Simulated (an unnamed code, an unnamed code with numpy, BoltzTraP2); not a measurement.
# BP: polar coupling, polarons and model mobilities

Aim: how strongly do carriers in BP couple to the lattice, and what mobility can be expected?

Calculated with the unnamed code; DFT LDA, scalar-relativistic, plane waves, PAW.

Experimental background.

“Boron phosphide under pressure: in situ study by Raman scattering and X-ray diffraction” (2015, arxiv:1505.05714) reports for BP, zinc blende, by Raman scattering, 514.5 nm, backscattering (synthetic BP; powder or crystal not specified, 300 K): Raman mode (TO at Gamma (T2), ambient spectrum) 794 cm⁻¹ [very weak band; the pressure fit in the same paper quotes about 797 cm-1].

Most raw output is cut from this account.

## (1) Set-up

The structure is cubic, space group F-43m (No. 216). Conventional cell: a = 4.538 Å, b = 4.538 Å, c = 4.538 Å, α = 90.00°, β = 90.00°, γ = 90.00°. B has 4 P at 1.97 Å nearest. Nearest to P lie 4 B at 1.97 Å. Farther neighbours are not listed.

## (2) The cell as tabulated

The cell keeps its given size, so that the results do not carry the functional's error in volume. Symmetry or small forces leave the ions in place.

Contents of input.yaml:

```yaml
crystal:
  lattice:
    - [0.0, 2.269, 2.269]
    - [2.269, 0.0, 2.269]
    - [2.269, 2.269, 0.0]
  atoms:
    - { symbol: B, position: [0.0, 0.0, 0.0] }
    - { symbol: P, position: [0.75, 0.75, 0.75] }
kpoints:
  mp_grid: { grid: [10, 10, 10] }
hamiltonian:
  xc: lda
scf:
  occupations: { method: gaussian, width: 0.02 }
output:
  forces: true
  stress: true
  eigenvalues: true
  populations: true
```

Started as:

```sh
> dft run input.yaml --threads 4 --pin off --max-ram 9216MiB --backend cpu --events-out ev --progress --plain --runs-dir out
```

Run time: 0.95 s. Hardware: 4 threads of Arm Neoverse V2, shared host; peak memory 0.27 GiB.

This step gave:

| Quantity | Value |
| --- | --- |
| free energy | -876.6255 eV |
| pressure | -5.226 GPa |
| energy per atom | -438.3128 eV |
| volume per atom | 11.68 Å³ |
| VBM k | 0, 0, 0 |
| CBM k | 0, 0.4, 0.4 |
| gap on the ground-state mesh | 1.187 eV |
| direct gap on the ground-state mesh | 3.376 eV |

At this level the gap is 1.19 eV on the k-mesh of the self-consistent run, which can miss the band edges.

## (3) Curvature at the band edges

The curvature is taken from levels at small steps around each extremum, in 13 directions and at two step lengths.

input.yaml, the sections that differ from step 2:

```yaml
scf:
  occupations: { method: gaussian, width: 0.01 }
  n_extra_bands: 8
output:
  eigenvalues: true
  eigenstates:
    kpoints:
      - [0.0, 0.41258618, 0.41258618]
      - [0.0, 0.415475161, 0.415475161]
      - [0.002888981, 0.41258618, 0.415475161]
      - [0.002888981, 0.415475161, 0.41258618]
      - [0.002042818, 0.414628998, 0.416671816]
      - [-0.002042818, 0.414628998, 0.41258618]
      - [0.002042818, 0.416671816, 0.414628998]
      - [-0.002042818, 0.41258618, 0.414628998]
      [... 98 more points cut here ...]
checkpoint:
  read: start.run
  write: ck
  compress: false
  write_wavefunctions: false
  write_every: 100000
# crystal, kpoints, hamiltonian: as in step 2
```

It took 0.91 s on 4 threads; peak memory 0.27 GiB; 3.1 s of CPU time.

Numbers from this step:

- gap: 1.183 eV
- least direct gap at the extrema: 3.376 eV

Principal masses from central differences at 0.008 and 0.03 1/Å; none where several bands meet, where no mass tensor could be fitted or where the gap at the point is too small for a parabola. Band extrema:

| band | point | k1 | k2 | k3 | valleys in the zone | degeneracy | E - E_VBM (eV) | direct gap there (eV) | m1 (m_e) | m2 (m_e) | m3 (m_e) | DOS mass of one valley (m_e) | conductivity mass (m_e) | non-parabolicity (1/eV) |
| --- | --- | --- | --- | --- | --- | --- | --- | --- | --- | --- | --- | --- | --- | --- |
| conduction | Γ-X 0.83 | 0 | 0.4126 | 0.4126 | 6 | 1 | 1.183 | 5.115 | 0.225 | 0.225 | 1.23 | 0.396 | 0.309 | - |
| valence | Γ | 0 | 0 | 0 | 1 | 3 | 0 | 3.376 | - | - | - | - | - | - |

The refined gap is 1.183 eV, 4 meV under the value on the ground-state mesh, which misses an extremum. The valence top is threefold here, which spin–orbit coupling would split.

## (4) Deformation potentials

Levels of different cells share no zero. Differences between bands need none; single edges are taken against the potential at the nuclei.

This step: DFT LDA, scalar-relativistic, plane waves, PAW (unnamed code with numpy post-processing).

Numbers from this step:

- bulk modulus: 155.8 GPa
- conduction volume potential: 2.936 eV, from the electrostatic potential at the nuclei
- valence volume potential: 1.728 eV, from the electrostatic potential at the nuclei
- C11: 333.6 GPa
- C12: 66.9 GPa
- C44: 183.2 GPa
- shear deformation potential b: -3.246 eV (Bir-Pikus, valence band at Γ)
- shear deformation potential d: -4.641 eV (Bir-Pikus, valence band at Γ)
- Ξu of the Δ valleys: 12.84 eV, Herring-Vogt Xi_u of that conduction valley
- effective acoustic potentials: 8.57, 7.19 eV, electrons and holes, as the scattering model takes them: the volume part, with a shear part where a uniaxial potential or b and d were obtained; below cubic symmetry the r.m.s. over the strain directions that were run, each counted once
- volume deformation potential of the gap: 1.208 eV, dE_gap/dlnV
- pressure coefficient of the gap: -7.8 meV/GPa

Central differences at +-0.005; hydro per unit volume strain; trig: xy = yz = xz; mean over a degenerate set; potential at the nuclei: smooth potential under a Gaussian of 0.2 Å, mean over atoms; neither reference gives absolute potentials. Deformation, by row:

| strain | band | point | kx (Å⁻¹) | ky (Å⁻¹) | kz (Å⁻¹) | dE/d(strain), from the electrostatic potential at the nuclei (eV) | the same from the deepest semicore band (eV) | lowest branch less the mean (eV) | highest branch less the mean (eV) |
| --- | --- | --- | --- | --- | --- | --- | --- | --- | --- |
| hydro | conduction | Γ-X 0.83 | 1.143 | 0 | 0 | 2.936 | - | - | - |
| hydro | valence | Γ | 0 | 0 | 0 | 1.728 | - | 0 | 0 |
| zz | conduction | Γ-X 0.83 | 1.143 | 0 | 0 | -1.333 | - | - | - |
| zz | conduction | Γ-X 0.83 | 0 | 0 | 1.143 | 11.5 | - | - | - |
| zz | valence | Γ | 0 | 0 | 0 | 1.736 | - | -6.492 | 3.246 |
| trig | conduction | Γ-X 0.83 | 1.143 | 0 | 0 | 0.057 | - | - | - |
| trig | valence | Γ | 0 | 0 | 0 | 0.001 | - | -16.08 | 8.039 |

One per cent more volume, by uniform scaling, moves the gap of 1.18 eV by +12 meV.

## (5) Linear response at Γ

Polar scattering is set by the two dielectric constants and the longitudinal optical modes, which linear response at the zone centre gives.

This step: DFT LDA, scalar-relativistic, plane waves, PAW (unnamed code).

input.yaml, the sections that differ from step 3:

```yaml
scf:
  occupations: { method: fixed }
output:
  eigenvalues: true
phonons:
  method: dfpt
  dielectric: true
  rigid_motions: translations
# crystal, kpoints, hamiltonian: as in step 3
# checkpoint: removed
```

Elapsed: 6.4 s, on 4 threads; peak memory 0.43 GiB.

Numbers from this step:

| Quantity | Value |
| --- | --- |
| Γ frequencies | 0, 0, 0, 794.9, 794.9, 794.9 cm⁻¹ (negative: imaginary), no LO-TO term |
| point group | -43m |

ε∞:

```
9.20 0.00 0.00
0.00 9.20 0.00
0.00 0.00 9.20
```

ε₀ (ions relaxed, fixed cell):

```
9.32 0.00 0.00
0.00 9.32 0.00
0.00 0.00 9.32
```

Born charge (rows field, columns displacement) (e), principal values of the symmetric part by kind of site:

| atom | atoms with these values | low | middle | high | mean |
| --- | --- | --- | --- | --- | --- |
| B1 | 1 | -0.5377 | -0.5377 | -0.5377 | -0.5377 |
| P2 | 1 | 0.5377 | 0.5377 | 0.5377 | 0.5377 |

In full for P2:

```
0.5377 0.0000 0.0000
0.0000 0.5377 0.0000
0.0000 0.0000 0.5377
```

Transverse modes. Infrared lines, with heights relative to the strongest:

| position (cm⁻¹) | label | IR intensity ((D/A)^2/amu), degenerate modes summed, relative |
| --- | --- | --- |
| 795 | T2 | 100 |

No LO-TO term; unit eigenvectors of the mass-weighted matrix. Modes at Γ, with each element's share of the kinetic energy:

| mode | frequency (cm⁻¹) | symmetry | B % | P % |
| --- | --- | --- | --- | --- |
| 1 | 0.0 | T2 | 26 | 74 |
| 2 | 0.0 | T2 | 26 | 74 |
| 3 | 0.0 | T2 | 26 | 74 |
| 4 | 794.9 | T2 | 74 | 26 |
| 5 | 794.9 | T2 | 74 | 26 |
| 6 | 794.9 | T2 | 74 | 26 |

Displacements in mode 5 (794.9 cm⁻¹), the largest set to 1:
```
B1   0.00  0.00  1.00
P2   0.00  0.00 -0.35
```

The ions add only 0.12 to the dielectric constant, as the Born charges are small.

## (6) Models fed with these numbers

The masses and dielectric data now enter closed formulas: Feynman's polaron for polar coupling, and, with the potentials and the stiffness, relaxation times for acoustic, polar and impurity scattering.

This step: DFT LDA, scalar-relativistic, plane waves, PAW (unnamed code with numpy post-processing).

This step gave:

```
electron hydrogenic level          : 48.4 meV, effective-mass donor or acceptor, conductivity mass and static constant
electron bohr radius               : 16 Å
hole hydrogenic level              : 53.2 meV, effective-mass donor or acceptor, conductivity mass and static constant
hole bohr radius                   : 14.5 Å
Fröhlich estimate of the gap shift : -2.2 meV, zero-point, weak-coupling estimate
Wannier exciton binding            : 26, 25.4 meV, with eps_inf and with eps_static
```

Parabolic valleys; elastic rates added, polar scattering with in-scattering (Rode's ladder). Electrons at 300 K, model:

| n = N_ionised (cm^-3) | mobility (cm²/Vs) | \|S\| (uV/K) | conductivity (S/cm) | power factor (uW/cm K²) |
| --- | --- | --- | --- | --- |
| 1.00e15 | 3530 | 1083 | 0.565 | 0.663 |
| 1.00e16 | 2870 | 902 | 4.59 | 3.73 |
| 1.00e17 | 1660 | 736 | 26.7 | 14.4 |
| 1.00e18 | 663 | 572 | 106 | 34.8 |
| 1.00e19 | 299 | 371 | 480 | 65.9 |
| 1.00e20 | 231 | 154 | 3700 | 87.8 |

Parabolic valleys; elastic rates added, polar scattering with in-scattering (Rode's ladder). Holes at 300 K, model:

| n = N_ionised (cm^-3) | mobility (cm²/Vs) | \|S\| (uV/K) | conductivity (S/cm) | power factor (uW/cm K²) |
| --- | --- | --- | --- | --- |
| 1.00e15 | 3160 | 1054 | 0.506 | 0.562 |
| 1.00e16 | 2600 | 872 | 4.16 | 3.16 |
| 1.00e17 | 1540 | 705 | 24.6 | 12.2 |
| 1.00e18 | 611 | 543 | 97.9 | 28.8 |
| 1.00e19 | 253 | 349 | 405 | 49.2 |
| 1.00e20 | 152 | 144 | 2430 | 50.3 |

Isotropic Froehlich model, one effective LO mode; binding, v, w, mass and radius near 0 K, while the mobility takes v and w at 300 K. Polarons, by row:

| carrier | Froehlich alpha | alpha hw (meV) | Feynman binding energy (meV) | v | w | model mass v²/w² (band masses) | radius (Å) | Hellwarth mobility at 300 K (cm²/Vs) |
| --- | --- | --- | --- | --- | --- | --- | --- | --- |
| electron | 0.0103 | 1.03 | 1.03 | 2.95 | 2.95 | 1 | 250 | 27600 |
| hole | 0.0117 | 1.16 | 1.16 | 2.95 | 2.95 | 1 | 208 | 22200 |

300 K, model. The mobility by carriers; values in cm²/Vs:

| carriers (cm^-3) | electron, mobility | hole, mobility |
| --- | --- | --- |
| 1.0e15 | 3530 | 3160 |
| 1.0e16 | 2870 | 2600 |
| 1.0e17 | 1660 | 1540 |
| 1.0e18 | 663 | 611 |
| 1.0e19 | 299 | 253 |
| 1.0e20 | 231 | 152 |

Models at n = N_ionised = 1e16 cm^-3; no intervalley or optical deformation scattering. The electron mobility by temperature; values in cm²/Vs:

| temperature (K) | Hellwarth polaron | acoustic | polar optical | impurity | total |
| --- | --- | --- | --- | --- | --- |
| 100 | 2.2e7 | 21000 | 2.0e8 | 11000 | 5530 |
| 150 | 7.0e5 | 11400 | 4.6e6 | 17500 | 5070 |
| 200 | 1.3e5 | 7410 | 6.8e5 | 24700 | 4250 |
| 300 | 27600 | 4030 | 92500 | 40400 | 2870 |
| 400 | 13000 | 2620 | 31600 | 57700 | 2000 |
| 500 | 8410 | 1880 | 16000 | 76400 | 1480 |
| 700 | 5110 | 1130 | 7180 | 1.2e5 | 916 |

Models at n = N_ionised = 1e16 cm^-3; no intervalley or optical deformation scattering. The hole mobility by temperature; values in cm²/Vs:

| temperature (K) | Hellwarth polaron | acoustic | polar optical | impurity | total |
| --- | --- | --- | --- | --- | --- |
| 100 | 1.8e7 | 18800 | 1.6e8 | 10800 | 5210 |
| 150 | 5.6e5 | 10200 | 3.7e6 | 17300 | 4710 |
| 200 | 1.1e5 | 6640 | 5.4e5 | 24400 | 3920 |
| 300 | 22200 | 3620 | 74000 | 40100 | 2600 |
| 400 | 10500 | 2350 | 25300 | 57500 | 1800 |
| 500 | 6770 | 1680 | 12800 | 76200 | 1320 |
| 700 | 4110 | 1010 | 5740 | 1.2e5 | 811 |

Formulas: α = (e²/4πε₀ħ)(1/ε∞ − 1/ε₀)√(m/2ħω) with the density-of-states mass of one valley; Feynman's variational v and w at temperature (Ōsaka), with Hellwarth's mobility on the conductivity mass; acoustic rate ∝ D² kT g(E)/C; Brooks–Herring impurities; elastic rates added at each energy, and the polar term solved with its in-scattering on Rode's ladder of energies E ± ħω; hydrogenic level 13.6 eV · m/ε₀² on the conductivity mass. The relaxation-time rows were computed again from the same inputs, since a first pass had left out the in-scattering and read low.

The models took:

| Property | Result |
| --- | --- |
| masses from | DFT LDA, scalar-relativistic, plane waves, PAW  |
| coupling from | DFT LDA, scalar-relativistic, plane waves, PAW  |
| ε∞ | 9.197  |
| ε static | 9.317  |
| LO energy | 99.19 meV, effective (Hellwarth-Biaggio B) |
| longitudinal modulus | 373.4 GPa |
| potential reference | electrostatic potential at the nuclei  |
| electron DOS mass | 0.396 m_e, one valley and band |
| electron conductivity mass | 0.309 m_e |
| electron valleys or bands | 6  |
| electron deformation potential | 8.57 eV (0.5 at least) |
| hole DOS mass | 0.505 m_e, one valley and band |
| hole conductivity mass | 0.34 m_e |
| hole valleys or bands | 3  |
| hole deformation potential | 7.19 eV (0.5 at least) |

## (7) Summary of results

```yaml
electron_polaron: α = 0.0103, binding 1.03 meV, Hellwarth mobility (polar modes) 27600 cm²/Vs at 300 K
hole_polaron: α = 0.0117, binding 1.16 meV, Hellwarth mobility (polar modes) 22200 cm²/Vs at 300 K
electron_mobility_model_300_k_1e17_cm_minus3: 1660 cm²/Vs
hole_mobility_model_300_k_1e17_cm_minus3: 1540 cm²/Vs
electron_hydrogenic_level: 48.4 meV, effective-mass donor or acceptor, conductivity mass and static constant
electron_bohr_radius: 16 Å
hole_hydrogenic_level: 53.2 meV, effective-mass donor or acceptor, conductivity mass and static constant
hole_bohr_radius: 14.5 Å
froehlich_estimate_of_the_gap_shift: -2.2 meV, zero-point, weak-coupling estimate
wannier_exciton_binding: 26, 25.4 meV, with eps_inf and with eps_static
```

**Reading.** The relaxation-time mobilities include in-scattering, computed again from the inputs after a first pass without it. Both carriers couple weakly to the polar modes (α under 1), and a band picture holds. Two models stand side by side: the polaron model dresses the carrier and counts polar modes alone, while the relaxation-time model keeps the bare mass and adds acoustic and impurity scattering, so their mobilities need not agree. Hellwarth's formula also reads low where kT is well under the phonon energy, by about 3kT/2ħω. For electrons at 300 K and 1e16 cm⁻³ the acoustic scattering limits the model's mobility. For holes at 300 K and 1e16 cm⁻³ the acoustic scattering limits the model's mobility. These are closed-form models on parabolic, isotropic bands, good for trends. They leave out intervalley, optical deformation and piezoelectric scattering, so where polar coupling is weak the mobilities can be several times too high, for holes up to ten times. Semilocal functionals usually give gaps that are too small, and light masses that are too light along with them. The cell is held at the given size, where this functional leaves a pressure of -5.2 GPa; gaps, masses and elastic constants belong to that cell. Without spin–orbit coupling the valence top is threefold; the coupling would split off one band and change the heavy-hole masses.

Computed beside measured:

| quantity | measured | LDA |
| --- | --- | --- |
| Raman mode, TO at Gamma (T2), ambient … (cm⁻¹) | 794 | 795 (+0.1 %) |

Measured values from arxiv:1505.05714 (2015).

Verdict: The Raman mode is off by +0.1 %: good agreement. The grades are ours: good and fair within 3 and 7 % for the Raman mode. For Raman mode the calculation has a static lattice, without zero-point motion or thermal motion (measured at up to 300 K).

[Launcher and loader lines and one remark on files are left out of these logs.]

[Logs are printed without paths, hosts, clocks, repeated set-up lines and the standing remarks that a program may print on its own settings, such as how far it seeks lower states.]

[Hosts, paths, dates, database ids (printed as entryN), source tags and the programs' standing remarks are cut or masked in the printed files.]
